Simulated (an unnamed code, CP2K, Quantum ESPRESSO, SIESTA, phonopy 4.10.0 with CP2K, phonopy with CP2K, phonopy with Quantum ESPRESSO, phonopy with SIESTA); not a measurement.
# PtS2 (P-3m1): frozen phonons in the unit cell, part 3 of 3

Wanted: relaxed cell and Γ modes of PtS2 (P-3m1), from more than one program.

Quantum ESPRESSO 7.5; DFT LDA, scalar-relativistic, plane waves, JTH PAW pseudopotentials (first level; the others are named where they enter).

So far, highest optical zone-centre mode (no LO-TO term) (cm⁻¹): step 5 (from forces to phonons, Quantum ESPRESSO LDA (own cell)) 342; step 8 (force constants by phonopy, SIESTA LDA SZP (own cell)) 370; step 12 (from forces to phonons, SIESTA LDA DZP (own cell)) 362.

## Step 15: Displaced cells, CP2K GFN1-xTB

Level of this step: GFN1-xTB tight binding, periodic (CP2K).

forces.py reads:

```python
import os
import numpy as np
from ase.io import read, write
from ase.calculators.cp2k import CP2K
from glob import glob

INP = '''&FORCE_EVAL
 &DFT
  &QS
   METHOD xTB
   EPS_DEFAULT 1E-12
   &XTB
    GFN_TYPE 1
    DO_EWALD T
    CHECK_ATOMIC_CHARGES F
   &END
  &END
  &POISSON
   &EWALD
    EWALD_TYPE SPME
    ALPHA 1.0
    GMAX 75
   &END
  &END
  &KPOINTS
   SCHEME MONKHORST-PACK 9 9 6
   GAMMA_CENTERED T
  &END
  &SCF
   EPS_SCF 1E-6
   SCF_GUESS ATOMIC
   ADDED_MOS 8
   &DIAGONALIZATION
   &END
   &MIXING
    METHOD BROYDEN_MIXING
    ALPHA 0.2
    NBUFFER 10
   &END
   &SMEAR
    METHOD FERMI_DIRAC
    ELECTRONIC_TEMPERATURE 300
   &END
  &END
 &END
&END'''

def calculator(label):
    return CP2K(command='mpirun -n 4 cp2k.psmp -s', label=label, xc=None, basis_set=None, basis_set_file=None, potential_file=None,
                pseudo_potential=None, cutoff=None, max_scf=200, poisson_solver=None, stress_tensor=False, print_level='MEDIUM', inp=INP)

forces = []
for name in sorted(glob('POSCAR-*')):
    atoms = read(name, format='vasp')
    atoms.calc = calculator(name.replace('POSCAR', 'disp'))
    forces.append(atoms.get_forces())
    print(name, 'energy', round(atoms.get_potential_energy(), 6), 'eV  largest force', round(float(abs(forces[-1]).max()), 5), 'eV/A', flush=True)
    atoms.calc.close()
np.save('forces.npy', np.array(forces))
```

POSCAR reads:

```
Pt S 
 1.0000000000000000
     3.5630773245676002    0.0000000000000000    0.0000000000000000
    -1.7815386872837995    3.0857154642900761    0.0000000000000000
     0.0000000000000000    0.0000000000000000    4.5323853999999999
 Pt  S  
   1   2
Direct
  0.0000000000000000  0.0000000000000000  0.0000000000000000
  0.3333333333333333  0.6666666666666665  0.2999522000000000
  0.6666666666666667  0.3333333333333333  0.7000478000000000
```

displace.py reads:

```python
import phonopy
from phonopy.interface.calculator import read_crystal_structure, write_supercells_with_displacements

cell, info = read_crystal_structure('POSCAR', interface_mode='vasp')
ph = phonopy.Phonopy(cell, supercell_matrix=[1, 1, 1], primitive_matrix='P')
ph.generate_displacements(distance=0.03)
write_supercells_with_displacements('vasp', ph.supercell, ph.supercells_with_displacements)
ph.save('phonopy_disp.yaml')
print(len(ph.supercells_with_displacements), 'displaced supercells of', len(ph.supercell), 'atoms')
```

Started as:

```sh
$ python displace.py
$ python forces.py
```

What it wrote:

```text
POSCAR-001 energy -323.498387 eV  largest force 0.31232 eV/A
POSCAR-002 energy -323.50208 eV  largest force 0.14755 eV/A
POSCAR-003 energy -323.50169 eV  largest force 0.16422 eV/A
```

Numbers from this step:

* net force left over, by displaced cell: 0, 0, 0 eV/Å

The largest force components lie between 0.15 and 0.31 eV/Å.

## Step 16: From forces to phonons, CP2K GFN1-xTB

phonons.py reads:

```python
import numpy as np
import phonopy

ph = phonopy.load('phonopy_disp.yaml', produce_fc=False, is_nac=False)
f = np.load('forces.npy')
ph.forces = f - f.mean(axis=1, keepdims=True)
ph.produce_force_constants()
ph.symmetrize_force_constants()
ph.run_qpoints([[0, 0, 0]])
print('THz', np.round(ph.qpoints.frequencies[0], 3))
ph.set_irreps([0, 0, 0], degeneracy_tolerance=0.05)
ph.show_irreps()
```

Started as:

```sh
$ python phonons.py
```

What it wrote:

```text
THz [-4.03  -4.03  -0.     0.     0.     6.399  7.166  7.166  8.186]

-------------------------------
  Irreducible representations
-------------------------------
q-point: [0. 0. 0.]
Point group: -3m
Point group at q-point: -3m

Original rotation matrices:

     1         2         3         4         5         6
 --------  --------  --------  --------  --------  --------
  1  0  0  -1  0  0   0 -1  0   0  1  0  -1  1  0   1 -1  0
  0  1  0   0 -1  0   1 -1  0  -1  1  0  -1  0  0   1  0  0
  0  0  1   0  0 -1   0  0  1   0  0 -1   0  0  1   0  0 -1

     7         8         9        10        11        12
 --------  --------  --------  --------  --------  --------
[...]
Transformation matrix:

 1.000  0.000  0.000
 0.000  1.000  0.000
 0.000  0.000  1.000

Rotation matrices after transformation matrix:

     E         i        C3        S6        C3        S6
 --------  --------  --------  --------  --------  --------
[...]
C2'       sgd       C2'       sgd       C2'       sgd
 --------  --------  --------  --------  --------  --------
[...]
1  0  0  -1  0  0   0 -1  0   0  1  0  -1  1  0   1 -1  0
  0  0 -1   0  0  1   0  0 -1   0  0  1   0  0 -1   0  0  1

Character table:

  1 (  -4.030): Eg
    ( 2,   0.0) ( 2,   0.0) ( 1, 180.0) ( 1, 180.0) ( 1, 180.0) ( 1, 180.0)
    ( 0,   0.0) ( 0,   0.0) ( 0,   0.0) ( 0,   0.0) ( 0,   0.0) ( 0,   0.0)

  3 (  -0.000): Not found. Try adjusting tolerance value in IRREPS.
    ( 3,   0.0) ( 3, 180.0) ( 0,   0.0) ( 0,   0.0) ( 0,   0.0) ( 0,   0.0)
[...]
6 (   6.399): A1g
[...]
7 (   7.166): Eu
[...]
9 (   8.186): A2u
    ( 1,   0.0) ( 1, 180.0) ( 1,   0.0) ( 1, 180.0) ( 1,   0.0) ( 1, 180.0)
    ( 1, 180.0) ( 1,   0.0) ( 1, 180.0) ( 1,   0.0) ( 1, 180.0) ( 1,   0.0)
```

Numbers from this step:

```
highest optical zone-centre mode (no LO-TO term) : 273.1 cm⁻¹
lowest optical zone-centre mode                  : -134.4 cm⁻¹
```

No LO-TO term; unit eigenvectors of the mass-weighted matrix. Modes at Γ, with each element's share of the kinetic energy (negative means imaginary):

```tsv
mode	frequency (cm⁻¹)	Pt %	S %
1	-134.4	0	100
2	-134.4	0	100
3	0.0	75	25
4	0.0	75	25
5	0.0	75	25
6	213.4	0	100
7	239.0	25	75
8	239.0	25	75
9	273.1	25	75
```

Displacements in mode 1 (-134.4 cm⁻¹), the largest set to 1:
```
Pt1  0.00  0.00  0.00
S2   1.00 -0.37  0.00
S3  -1.00  0.37  0.00
```

Displacements in mode 9 (273.1 cm⁻¹), the largest set to 1:
```
Pt1  0.00  0.00 -0.33
S2   0.00  0.00  1.00
S3   0.00  0.00  1.00
```

The highest optical mode goes from 342 cm⁻¹ in the first level to 273 cm⁻¹ in the same cell, which was relaxed with LDA and not with GFN1-xTB. An imaginary mode of 134i cm⁻¹ appears.

## Step 17: The two compared: Quantum ESPRESSO LDA JTH PAW 40 (own cell) and CP2K GFN1-xTB

Modes are paired by rank here, not by symmetry.

Numbers from this step:

* root-mean-square difference: 256.6 cm⁻¹
* largest difference: 428.5 cm⁻¹

Mode numbers are those of the first run; the acoustic modes at Γ are left out. Frequencies side by side, by row:

```tsv
q (reciprocal lattice)	mode	Quantum ESPRESSO LDA JTH PAW 40 (own cell) (cm⁻¹)	CP2K GFN1-xTB (cm⁻¹)
0 0 0	4	294.1	-134.4
0 0 0	5	294.1	-134.4
0 0 0	6	313.8	213.4
0 0 0	7	313.8	239
0 0 0	8	324.8	239
0 0 0	9	341.7	273.1
```

The largest difference on the solved modes is 428.5 cm⁻¹, 125 % of the first level's highest frequency, between 294 and 134i cm⁻¹ as paired by rank.

## Step 18: The ladder

Results are set side by side.

Optical modes at the zone centre, no LO-TO term. Levels:

```tsv
level	volume (Å³/atom)	highest (cm⁻¹)	median (cm⁻¹)	lowest optical (cm⁻¹)	imaginary modes
Quantum ESPRESSO LDA JTH PAW 40 (own cell)	16.61	341.7	313.8	294.1	0
SIESTA LDA SZP (own cell)	16.38	370.4	330.5	273.6	0
SIESTA LDA DZP (own cell)	16.27	361.8	313.8	257.8	0
CP2K GFN1-xTB	16.61	273.1	226.2	-134.4	2
```

The highest mode spans 273.1 to 370.4 cm⁻¹ over the rows.

## Step 19: Results

* space group after relaxation: P-3m1
* highest and lowest optical mode, Quantum ESPRESSO LDA JTH PAW 40 (own cell): 342 and 294 cm⁻¹
* highest and lowest optical mode, SIESTA LDA SZP (own cell): 370 and 274 cm⁻¹
* highest and lowest optical mode, SIESTA LDA DZP (own cell): 362 and 258 cm⁻¹
* highest and lowest optical mode, CP2K GFN1-xTB: 273 and -134 cm⁻¹
* highest optical zone-centre mode (no LO-TO term) (first level): 341.7 cm⁻¹

What this shows: With Quantum ESPRESSO LDA the optical modes of PtS2 at the zone centre run from 294 to 342 cm⁻¹, so it is stable at Γ. Without the LO-TO term the highest polar mode is the transverse one. In the first level's cell, CP2K GFN1-xTB misses Quantum ESPRESSO LDA JTH PAW 40 by 75 % of its highest frequency (root mean square). Each in its own relaxed cell, SIESTA LDA SZP misses Quantum ESPRESSO LDA JTH PAW 40 by 5.7 %, and SIESTA LDA DZP, the farthest, misses it by 6.6 % of its highest frequency (root mean square). Of the further levels SIESTA LDA SZP (own cell) and SIESTA LDA DZP (own cell) stand closest, 4.3 % apart by the same measure. Imaginary modes count as negative numbers here; near zero a small change of the force constants moves a frequency far, so these shares overstate differences in soft modes and another measure could rank the levels otherwise. Where modes are paired by rank, a crossing of modes can hide larger changes than these shares show. Only CP2K GFN1-xTB has imaginary modes at the zone centre. No LO-TO term was added to the displaced-cell results, so polar modes near Γ lack their splitting. Fitted and semiempirical models are trusted only near the systems that they were fitted to. These are harmonic frequencies at zero temperature: anharmonic shifts and linewidths and thermal expansion are left out. Spin-orbit coupling is left out, which can matter for the heavy elements here.

[Host names and launcher messages were left out of these logs when they were recorded.]

[Logs are printed without paths, hosts, clocks, repeated set-up lines and the standing remarks that a program may print on its own settings, such as how far it seeks lower states.]

[Hosts, paths, dates, database ids (printed as entryN), source tags and the programs' standing remarks are cut or masked in the printed files.]
